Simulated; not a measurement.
# Computing U for Cr and Eu in EuCr2As2

Wanted: U for Cr and Eu in EuCr2As2 without fitting to experiment.

Program: an electronic-structure code. Level of theory: functionals named at each step; plane waves, U on orthogonalised atomic orbitals unless named otherwise, collinear spin, no spin–orbit coupling. Results are calculated unless marked as measured.

In doubt: warnings of the run leave room for a lower electronic state (steps 2, 3), so energies may not be the lowest and differences between runs may mislead.

### 1. Starting point

The structure is tetragonal, space group I4/mmm (No. 139). Conventional cell: a = 4.033 Å, b = 4.033 Å, c = 11.916 Å, α = 90.00°, β = 90.00°, γ = 90.00°. Nearest to Eu lie 8 As at 3.27 Å and 8 Cr at 3.60 Å. Nearest to Cr lie 4 As at 2.44 Å and 4 Cr at 2.85 Å and 4 Eu at 3.60 Å. Nearest to As lie 4 Cr at 2.44 Å and 1 As at 3.20 Å and 4 Eu at 3.27 Å. Farther neighbours are not listed.

The cell comes from a database of computed structures, and need not be the one that the compound takes in experiment.

### 2. The magnetic state

The response depends on the magnetic state, so a state is chosen first, with a typed U.

One start converged, under PBE with U = 6.12 eV on Eu f, ortho-atomic projectors.

Input file input.yaml:

```yaml
crystal:
  lattice:
    - [-2.016698, 2.016698, 5.958226]
    - [2.016698, -2.016698, 5.958226]
    - [2.016698, 2.016698, -5.958226]
  atoms:
    - { symbol: Eu, position: [0.0, 0.0, 0.0], spin: 7.0 }
    - { symbol: Cr, position: [0.75, 0.25, 0.5], spin: 2.5 }
    - { symbol: Cr, position: [0.25, 0.75, 0.5], spin: 2.5 }
    - { symbol: As, position: [0.634235, 0.634235, 0.0] }
    - { symbol: As, position: [0.365765, 0.365765, 0.0] }
magnetization:
  spin_polarized: true
kpoints:
  mp_grid: { grid: [10, 10, 10] }
hamiltonian:
  xc: pbe
  hubbard:
    sites: [{ species: Eu, l: f, u_eff: 6.12 }]
    projectors: ortho-atomic
scf:
  occupations: { method: fermi_dirac, width: 0.1 }
output:
  eigenvalues: true
```

Command:

```
dft run input.yaml --threads 4 --pin off --max-ram 8192MiB --backend cpu --events-out ev --progress --plain --runs-dir out
```

Numbers of over 12 decimals in the logs are rounded to 6 here.

The log of the run:

```text
basis.fft_grid_basis auto: the FFT boxes are laid along the combinations [[1, 0, 1], [0, 1, 1], [0, 0, 1]] of the cell's own vectors, 4.033, 4.033 and 6.606 Å long. The dense box has 27×27×45 points. Along the cell's own vectors, as sized, it would have 45×45×45, 2.78 times as many. Of the 16 symmetry operations that the crystal satisfies within crystal.symmetry.tolerance (time reversal apart; of a slab, those that k [...]
Engine: dft, aarch64-unknown-linux-gnu
Pseudopotentials: kind: paw
Pseudopotential: Eu, paw, valence charge 17, recommended cutoff 420 eV (normal), Eu.paw
Pseudopotential: Cr, paw, valence charge 14, recommended cutoff 420 eV (normal), Cr.paw
Pseudopotential: As, paw, valence charge 15, recommended cutoff 420 eV (normal), As.paw
Functional definition: PBE
  parameter kappa = 0.804
  parameter beta = 0.066725
  exchange = pbe_x(kappa = kappa, mu = beta*pi^2/3)
  correlation = pbe_c(beta = beta)
Crystal: 5 atoms, lattice volume = 96.930 Å³
Basis set: ecut = 420 eV, 1887 PW (Γ), FFT grids on a1+a3, a2+a3, a3
Bands: 53, of which v1, the nominal top of the filled ones, is band 38 counted from 1 (37 counted from 0)
Symmetry: 16 space group operations
Space group: I4/mmm (ITA 139), of the structure as read, at distance tolerance 4.6e-5 Å
Magnetic group: BNS 139.531 (UNI 1191), of the structure as read, at distance tolerance 4.6e-5 Å
k-points: 102 of 1000
Non-local potential: Eu, projectors of the file, l = 0: 3, l = 1: 2, l = 2: 2, l = 3: 3
Non-local potential: Cr, projectors of the file, l = 0: 3, l = 1: 2, l = 2: 3, l = 3: 1
[...]
Magnetization: 2.8220 μB (38.9110 up, 36.0890 down)
Absolute magnetization: 11.8390 μB (∫|ρ↑−ρ↓|, with the PAW one-centre terms)
Spin contamination: 4.3453 ħ² per cell (⟨S²⟩ above its minimum at these occupations)
Per-site moments (μB) at R_I (Å): [(6.956348, 1.348874), (-1.982204, 1.007895), (-1.982204, 1.007895), (0.045278, 1.007895), (0.045278, 1.007895)]
Free energy (F): -25236.299161 eV
Harris-Foulkes:  -25236.299161 eV  (|F-HF|=4.66e-9)
Internal energy: -25236.165646 eV  (E = F + TS)
E sigma→0 (E₀):  -25236.232403 eV
Entropy (-TS):   -0.133515 eV (-26.703 meV/atom)
Fermi energy:    13.431931 eV
--- Per-component energies (eV) ---
  E_band       = -792.994128
  E_kinetic    = 1245.986148
  E_local      = -8409.617713  (includes V_loc(G=0)·N_el)
  E_nonlocal   = -696.138394
  E_hartree    = 4028.041557
  E_xc         = -614.822965
  E_vxc        = -717.628295  (∫ρ·V_xc dr)
  E_hubbard    = 0.197899  (on-site DFT+U / exact-exchange correction)
  E_vhub       = -20.885835  (the Hubbard potential's part of the band-sum identity)
  E_paw        = -12458.166195  (= ΣΔE_a)
  E_vpaw       = -250.802826  (= ΣTr[D̂ρ^β])
  E_aug_tail   = 0.000762  (compensation charges beyond the density's cutoff)
  E_ewald      = -8331.646746
  E_smearing   = -0.133515  (= −TS)
  E_closure    = 0.000000  (closes the sum)
  Σ components = -25236.299161   (vs F -25236.299161, Δ=0.00e0)
--- Band table (eV; the first three rows and the last of 204) ---
  k-point 0 ↑: bands = [... 34 lower, 11.4020, 11.6082, 11.6082, 12.3088, 13.5851, 13.7876, 14.4421, 14.9873, ... 11 higher]
  k-point 1 ↑: bands = [... 34 lower, 11.5032, 11.5504, 11.5652, 12.4219, 13.7851, 13.9297, 14.4191, 14.6687, ... 11 higher]
  k-point 2 ↑: bands = [... 34 lower, 11.4039, 11.4603, 11.9224, 12.6014, 13.9323, 14.0884, 14.2454, 14.2489, ... 11 higher]
  k-point 101 ↓: bands = [... 34 lower, 13.5630, 13.5630, 13.6960, 14.6608, 15.1772, 15.9667, 15.9667, 16.6819, ... 11 higher]
Occupation matrices written to <dir>
[key lines of the parts left out:]
SCF converged after 28 iterations (11 of them in the search for the orbital order of the open f shells)
```

It took 55 s on 4 threads of Arm Neoverse V2, shared host; peak memory 1.4 GiB; 3.4 min of CPU time.

Spin moment in the sphere by atom:

```
atom  spin moment in the sphere (μB)
 Eu1                            6.96
 Cr2                           -1.98
 Cr3                           -1.98
 As4                            0.05
 As5                            0.05
```

### 3. PBE

A run without U, to see what the plain functional makes of this start.

Input file input.yaml:

```yaml
crystal:
  lattice:
    - [-2.016698, 2.016698, 5.958226]
    - [2.016698, -2.016698, 5.958226]
    - [2.016698, 2.016698, -5.958226]
  atoms:
    - { symbol: Eu, position: [0.0, 0.0, 0.0], spin: 7.7 }
    - { symbol: Cr, position: [0.75, 0.25, 0.5], spin: -2.2 }
    - { symbol: Cr, position: [0.25, 0.75, 0.5], spin: -2.2 }
    - { symbol: As, position: [0.634235, 0.634235, 0.0] }
    - { symbol: As, position: [0.365765, 0.365765, 0.0] }
magnetization:
  spin_polarized: true
kpoints:
  mp_grid: { grid: [11, 11, 11] }
hamiltonian:
  xc: pbe
scf:
  occupations: { method: fermi_dirac, width: 0.1 }
output:
  eigenvalues: true
```

The log of the run:

```text
Warning: where an SCF of this run starts from atoms to list the orders of its open shells, Eu (site 0, from 0) starts with 6.32 μB on its 4f shell and 0.68 μB on its 5d shell, in the place of the 7.70 μB that the deck gives it: its open shells can hold no more by Hund's first rule. To start from spheres of the given moment, type scf.initial_density.shell_occupations: []
[...]
Crystal: 5 atoms, lattice volume = 96.930 Å³
Basis set: ecut = 420 eV, 1887 PW (Γ), FFT grids on a1+a3, a2+a3, a3
Bands: 53, of which v1, the nominal top of the filled ones, is band 38 counted from 1 (37 counted from 0)
[... 1 set-up line as in the run before ...]
[...]
k-points: 126 of 1331
[...]
Starting moments: Σ|m| = 12.1 μB on 3 of 5 sites
[...]
SCF iter   1: F=—  HF=-25239.047985 eV  |F-HF|=—  |Δ(HF+E_count)|=         —  Δρ=9.19e-2 (↑3.79e-2 ↓9.19e-2)  dr2=1.33e1  dr2_m=1.50e0  M=4.543 μB ∫|m|=9.347 μB  β_m=0.30  ethr=3.10e-3  ⟨swp⟩=6.1  Hψ=46447  notcnv=0  defer=34
[...]
SCF iter  16: F=-25236.709447 eV  HF=-25236.709447 eV  |F-HF|=7.20e-8  |Δ(HF+E_count)|=   5.77e-9  Δρ=6.77e-6 (↑6.77e-6 ↓1.57e-6)  dr2=6.37e-8  dr2_m=9.99e-9  M=2.804 μB ∫|m|=11.551 μB  ethr=3.48e-11  ⟨swp⟩=8.8  Hψ=48915  notcnv=0
SCF 1 converged in 16 iterations: F = -25236.709447 eV  dr2 = 6.37e-8
[...]
SCF converged after 16 iterations
Magnetization: 2.8042 μB (38.9021 up, 36.0979 down)
Absolute magnetization: 11.5517 μB (∫|ρ↑−ρ↓|, with the PAW one-centre terms)
[...]
Per-site moments (μB) at R_I (Å): [(6.782862, 1.348874), (-1.927900, 1.007895), (-1.927900, 1.007895), (0.039659, 1.007895), (0.039659, 1.007895)]
Free energy (F): -25236.709447 eV
[...]
Internal energy: -25236.526564 eV  (E = F + TS)
E sigma→0 (E₀):  -25236.618006 eV
Entropy (-TS):   -0.182883 eV (-36.577 meV/atom)
Fermi energy:    13.495523 eV
[...]
--- Band table (eV; the first three rows and the last of 252) ---
  k-point 0 ↑: bands = [... 34 lower, 13.0036, 13.0220, 13.1111, 13.1111, 13.3672, 13.7670, 14.5037, 14.9840, ... 11 higher]
  k-point 1 ↑: bands = [... 34 lower, 13.0041, 13.0376, 13.0549, 13.0884, 13.5883, 13.9160, 14.4699, 14.7190, ... 11 higher]
  k-point 2 ↑: bands = [... 34 lower, 13.0037, 13.0184, 13.0636, 13.0857, 14.0430, 14.0456, 14.2035, 14.3443, ... 11 higher]
  k-point 125 ↓: bands = [... 34 lower, 13.5744, 13.6847, 13.7440, 14.7506, 15.1985, 15.7081, 15.9851, 16.8782, ... 11 higher]
```

Run time: 29 s. Hardware: 4 threads; peak memory 1.1 GiB; 1.8 min of CPU time.

Read from the output:

* magnetization: 2.804 μB
* final state: ferrimagnetic
* largest moment: 6.783 μB

### 4. PBE, one cell

The cheapest recipe shifts the site in the one cell.

Edit input.yaml of step 3 so:

```diff
@@ -14,5 +14,10 @@
 kpoints:
-  mp_grid: { grid: [11, 11, 11] }
+  mp_grid: { grid: [10, 10, 10] }
 hamiltonian:
   xc: pbe
+  hubbard:
+    sites:
+      - { species: Cr, l: d, u_eff: linear-response }
+      - { species: Eu, l: f, u_eff: linear-response }
+    projectors: ortho-atomic
 scf:
```

The log of the run:

```text
[...]
davidson cushion auto → off  (block headroom 13 ≥ Hubbard manifold empty extent 9; pin scf.eigensolver.cushion to override)
LR-U cycle 1: input U_eff = [0.000, 0.000, 0.000] eV
Crystal: 5 atoms, lattice volume = 96.930 Å³
Basis set: ecut = 420 eV, 1887 PW (Γ), FFT grids on a1+a3, a2+a3, a3
Bands: 53, of which v1, the nominal top of the filled ones, is band 38 counted from 1 (37 counted from 0)
[... 1 set-up line as in the run before ...]
[...]
k-points: 102 of 1000
[...]
Starting moments: Σ|m| = 12.1 μB on 3 of 5 sites
[...]
SCF iter   8: F=—  HF=-25236.074031 eV  |F-HF|=—  |Δ(HF+E_count)|=    2.41e0  Δρ=5.16e-2 (↑5.16e-2 ↓1.15e-2)  dr2=4.11e0  dr2_m=4.43e-1  M=3.709 μB ∫|m|=11.111 μB  β_m=0.30  ethr=3.67e-3  ⟨swp⟩=2.5  Hψ=22030  notcnv=0
[...]
spin-set hold released at iteration 8 (site moments contracting): the magnetisation degrees of freedom join the quasi-Newton model from the next iteration; the mixer history was flushed
SCF iter   9: F=—  HF=-25236.093572 eV  |F-HF|=—  |Δ(HF+E_count)|=   1.95e-2  Δρ=1.43e-2 (↑1.43e-2 ↓1.40e-2)  dr2=4.67e-1  dr2_m=7.35e-2  M=3.297 μB ∫|m|=11.186 μB  β_m=0.39  ethr=3.67e-3  ⟨swp⟩=3.8  Hψ=25432  notcnv=0
[...]
SCF iter  28: F=-25236.709623 eV  HF=-25236.709623 eV  |F-HF|=3.64e-12  |Δ(HF+E_count)|=  1.82e-11  Δρ=4.71e-8 (↑2.87e-8 ↓4.71e-8)  dr2=4.09e-12  dr2_m=5.54e-13  M=2.803 μB ∫|m|=11.552 μB  ethr=1.19e-12 (applied; sched 1.00e-12)  ⟨swp⟩=2.0  Hψ=18777  notcnv=0
SCF 1 converged in 28 iterations: F = -25236.709623 eV  dr2 = 4.09e-12
[...]
SCF 2 converged in 14 iterations: F = -25236.624917 eV  dr2 = 2.61e-12
Symmetry: 8 space group operations
k-points: 102 of 1000 (time reversal used)
[...]
SCF 3 converged in 18 iterations: F = -25236.644087 eV  dr2 = 8.06e-12
[...]
LR-U cycle 1: largest |computed − input| of the U and V asked for = 6.6801 eV
LR-U result after 1 cycle(s), on one cell, whose images are shifted too, at d_alpha = 0.0125 eV:
  orbit [0]: n₀ = 6.7772, χ₀ = -0.8509 eV⁻¹, χ = -0.1263 eV⁻¹, U = 6.680 eV (written back: yes)
  orbit [1, 2]: n₀ = 5.2442, χ₀ = -1.2492 eV⁻¹, χ = -0.2159 eV⁻¹, U = 3.810 eV (written back: yes)
Signs of the perturbation — each orbit's converged response is one sign's alone; on orbit [0], the minus sign is not solved: the plus sign's trace and free energy read its response alike; on orbit [1, 2], the minus sign is not solved: the plus sign's trace and free energy read its response alike
[...]
SCF 4 converged in 19 iterations: F = -25231.503424 eV  dr2 = 1.30e-8
SCF converged after 19 iterations
an eigenvalue changed by more than its tolerance at an iteration that met the thresholds in force, so the SCF went on 2 times, its first undamped step at iteration 17: the last check found none over its tolerance
Magnetization: -0.9394 μB (37.0303 up, 37.9697 down)
Absolute magnetization: 15.8488 μB (∫|ρ↑−ρ↓|, with the PAW one-centre terms)
[...]
Per-site moments (μB) at R_I (Å): [(6.894561, 1.348874), (-3.550968, 1.007895), (-3.550968, 1.007895), (0.173146, 1.007895), (0.173146, 1.007895)]
Free energy (F): -25231.503424 eV
[...]
Internal energy: -25231.435247 eV  (E = F + TS)
E sigma→0 (E₀):  -25231.469335 eV
Entropy (-TS):   -0.068177 eV (-13.635 meV/atom)
Fermi energy:    13.672050 eV
[...]
--- Band table (eV; the first three rows and the last of 204) ---
  k-point 0 ↑: bands = [... 34 lower, 11.7537, 11.9429, 11.9429, 13.9277, 15.0759, 15.3447, 16.5069, 16.6834, ... 11 higher]
  k-point 1 ↑: bands = [... 34 lower, 11.6427, 11.7596, 11.9911, 14.3378, 15.3133, 15.7325, 16.6652, 16.7095, ... 11 higher]
  k-point 2 ↑: bands = [... 34 lower, 11.4269, 11.5022, 12.5385, 15.1627, 15.2465, 15.8464, 15.9799, 16.5656, ... 11 higher]
  k-point 101 ↓: bands = [... 34 lower, 12.4305, 12.4305, 12.5609, 13.1628, 14.9452, 15.6178, 15.6178, 16.4486, ... 11 higher]
Occupation matrices written to <dir>
```

The job ended after 2.9 min (4 threads; peak memory 1.6 GiB; 11 min of CPU time).

Site by site:

```
           site  electrons  χ₀ (1/eV)  χ (1/eV)  U (eV)
            Eu1      6.777    -0.8509   -0.1263    6.68
Cr2 and 1 alike      5.244     -1.249   -0.2159    3.81
```

For Eu1 the on-site elements alone give 1/χ₀ − 1/χ = 6.74 eV, the inverses of the full matrices 6.32 eV, and the program reports 6.68 eV, after an interpolation towards a dense mesh that it makes on unshifted meshes and on single cells of several shells. The state, moments and gap printed next belong to the closing SCF at this U.

Read from the output:

```yaml
magnetization: -0.939 μB
final_state: ferrimagnetic
largest_moment: 6.895 μB
```

U on Cr is 3.81 eV. All images of the site are shifted together here, so the value is not converged.

### 5. PBE, q-mesh 2×2×2

A mesh of wavevectors stands for a supercell in which the shifted site is farther from its images.

Edit input.yaml of step 4 so:

```diff
@@ -22,2 +22,3 @@
     projectors: ortho-atomic
+    lr: { qmesh: [2, 2, 2] }
 scf:
```

The log of the run:

```text
[...]
LR-U cycle 1: input U_eff = [0.000, 0.000, 0.000] eV
Crystal: 5 atoms, lattice volume = 96.930 Å³
Basis set: ecut = 420 eV, 1887 PW (Γ), FFT grids on a1+a3, a2+a3, a3
Bands: 53, of which v1, the nominal top of the filled ones, is band 38 counted from 1 (37 counted from 0)
[... 1 set-up line as in the run before ...]
[...]
k-points: 102 of 1000
[...]
Starting moments: Σ|m| = 12.1 μB on 3 of 5 sites
[...]
SCF iter  28: F=-25236.709623 eV  HF=-25236.709623 eV  |F-HF|=3.64e-12  |Δ(HF+E_count)|=  1.82e-11  Δρ=4.71e-8 (↑2.87e-8 ↓4.71e-8)  dr2=4.09e-12  dr2_m=5.54e-13  M=2.803 μB ∫|m|=11.552 μB  ethr=1.19e-12 (applied; sched 1.00e-12)  ⟨swp⟩=2.0  Hψ=18777  notcnv=0
SCF 1 converged in 28 iterations: F = -25236.709623 eV  dr2 = 4.09e-12
[...]
LR-U reference ψ shed before the perturbed-orbit SCFs — 0.31 GiB of wavefunction and exchange-operator storage released
NSCF: frozen V_eff on 102 k-points
[...]
DFPT response loops at q = (0, -0.5, 0) (fractional): preconditioner auto → Kerker (q_TF=auto, 2.614 Å⁻¹) (partly filled bands, converged f_vac=0.000); β = 1.00, the filter's whole step (`scf.mixing.beta` (0.30) is not read by the response loops under this deck's `scf.mixing.preconditioner`; to damp them name `kerker` or `kerker_dos`, under which they read `scf.mixing.beta`, and type it under 1.00, their step now; both keys bind the ground state too); Broyden in place of MSR1
[...]
LR-U cycle 1: largest |computed − input| of the U and V asked for = 7.1738 eV
LR-U result after 1 cycle(s), on the 2×2×2 q mesh at shift [0, 0, 0]:
[...]
q = [0.0000, 0.0000, 0.0000], weight 0.1250: sites [0, 1] shifted on 102 pairs of k-points with 53 bands, 19 passes, the loops' stops and last bands leave some 1.4e-4 eV⁻¹ in χ
[...]
SCF 2 converged in 19 iterations: F = -25231.391958 eV  dr2 = 2.27e-8
SCF converged after 19 iterations
[...]
Magnetization: -0.9512 μB (37.0244 up, 37.9756 down)
Absolute magnetization: 15.8929 μB (∫|ρ↑−ρ↓|, with the PAW one-centre terms)
[...]
Per-site moments (μB) at R_I (Å): [(6.898385, 1.348874), (-3.562339, 1.007895), (-3.562339, 1.007895), (0.177191, 1.007895), (0.177191, 1.007895)]
Free energy (F): -25231.391958 eV
[...]
Internal energy: -25231.325513 eV  (E = F + TS)
E sigma→0 (E₀):  -25231.358735 eV
Entropy (-TS):   -0.066445 eV (-13.289 meV/atom)
Fermi energy:    13.660202 eV
[...]
--- Band table (eV; the first three rows and the last of 204) ---
  k-point 0 ↑: bands = [... 34 lower, 11.7603, 11.8744, 11.8744, 13.9308, 15.0913, 15.4174, 16.5451, 16.7330, ... 11 higher]
  k-point 1 ↑: bands = [... 34 lower, 11.5064, 11.6731, 12.0019, 14.3450, 15.3670, 15.7749, 16.7159, 16.7580, ... 11 higher]
  k-point 2 ↑: bands = [... 34 lower, 11.2941, 11.3639, 12.5428, 15.2061, 15.2628, 15.8900, 16.0249, 16.6192, ... 11 higher]
  k-point 101 ↓: bands = [... 34 lower, 12.4089, 12.4089, 12.5073, 13.1531, 14.9432, 15.6101, 15.6101, 16.4453, ... 11 higher]
Occupation matrices written to <dir>
```

Wall time 16 min (4 threads); peak memory 4.7 GiB; 61 min of CPU time.

The response of each shell:

```
           site  electrons  χ₀ (1/eV)  χ (1/eV)  U (eV)
            Eu1      6.777    -0.9784   -0.1218    7.17
Cr2 and 1 alike      5.244     -1.706   -0.2225    3.94
```

For Eu1 the on-site elements alone give 1/χ₀ − 1/χ = 7.19 eV, the inverses of the full matrices 7.13 eV, and the program reports 7.17 eV, after an interpolation towards a dense mesh that it makes on unshifted meshes and on single cells of several shells. The state, moments and gap printed next belong to the closing SCF at this U.

Read from the output:

| Quantity | Value |
| --- | --- |
| magnetization | -0.951 μB |
| final state | ferrimagnetic |
| largest moment | 6.898 μB |

U on Cr is 3.94 eV here against 3.81 eV (+3 %) in the run that differs in the way the response is sampled alone (PBE, one cell), at 5.5 times its CPU time.

### 6. PBE, shifted q-mesh 2×2×2

A mesh of wavevectors stands for a supercell in which the shifted site is farther from its images; shifted off q = 0, it leaves out the wavevector at which all images move together.

Edit input.yaml of step 5 so:

```diff
@@ -14,3 +14,3 @@
 kpoints:
-  mp_grid: { grid: [10, 10, 10] }
+  mp_grid: { grid: [12, 12, 12] }
 hamiltonian:
@@ -22,3 +22,3 @@
     projectors: ortho-atomic
-    lr: { qmesh: [2, 2, 2] }
+    lr: { qmesh: [2, 2, 2], qmesh_shift: [0.5, 0.5, 0.5] }
 scf:
```

The log of the run:

```text
basis.fft_grid_basis auto: the FFT boxes are laid along the combinations [[1, 0, 1], [0, 1, 1], [0, 0, 1]] of the cell's own vectors, 4.033, 4.033 and 6.606 Å long. The dense box has 27×27×45 points. Along the cell's own vectors, as sized, it would have 45×45×45, 2.78 times as many. Of the 16 symmetry operations that the crystal satisfies within crystal.symmetry.tolerance (time reversal apart; of a slab, those that k [...]
[... 2 set-up lines as in the run before ...]
[...]
LR-U reference ψ shed before the perturbed-orbit SCFs — 0.49 GiB of wavefunction and exchange-operator storage released
NSCF: frozen V_eff on 163 k-points
NSCF: frozen V_eff on 1020 k-points
DFPT response loops at q = (0.25, -0.25, 0.25) (fractional): preconditioner auto → Kerker (q_TF=auto, 2.614 Å⁻¹) (partly filled bands, converged f_vac=0.000); β = 1.00, the filter's whole step (`scf.mixing.beta` (0.30) is not read by the response loops under this deck's `scf.mixing.preconditioner`; to damp them name `kerker` or `kerker_dos`, under which they read `scf.mixing.beta`, and type it under 1.00, their step now; both keys bind the ground state too); Broyden in place of MSR1
```

Wall time 14 min (4 threads); peak memory 6.4 GiB.

The run was stopped unfinished when the time set aside for it ran out, so what it printed is not taken as a result.

### 7. Comparison

```
              run    k-mesh  state of the response  U(Cr) (eV)  U(Eu) (eV)  largest moment at that U (μB)  CPU time
              PBE  11×11×11                      -           0           0                           6.78   1.8 min
    PBE, one cell  10×10×10           chosen order        3.81        6.68                           6.89    11 min
PBE, q-mesh 2×2×2  10×10×10           chosen order        3.94        7.17                           6.90    61 min
```

### 8. Results

```
U(Cr), one-shot value on the finest mesh : 3.94 eV
range of U(Cr) over these recipes        : 3.81 to 3.94 eV
```

Linear response puts U for Cr in EuCr2As2 at 3.9 eV (PBE, q-mesh 2×2×2), and the recipes tried spread from 3.8 to 3.9 eV. The cheapest one-shot value (PBE, one cell) is 3.81 eV and that on the finest mesh (PBE, q-mesh 2×2×2) 3.94 eV, -3 % apart, at 5.5 times the CPU time. The magnetic states on which the responses were measured: chosen order; 1 start finished among the 2 run to choose the order.

[Logs and program files are shortened in this print: banners, set-up blocks, solver, clock and traceback lines can be left out without a mark of their own.]

[Logs are printed without paths, hosts, clocks, repeated set-up lines and the standing remarks that a program may print on its own settings, such as how far it seeks lower states.]

[Hosts, paths, dates, database ids (printed as entryN), source tags and the programs' standing remarks are cut or masked in the printed files.]

[Where a cell is said to come from a database of computed structures, the database is the Materials Project.]
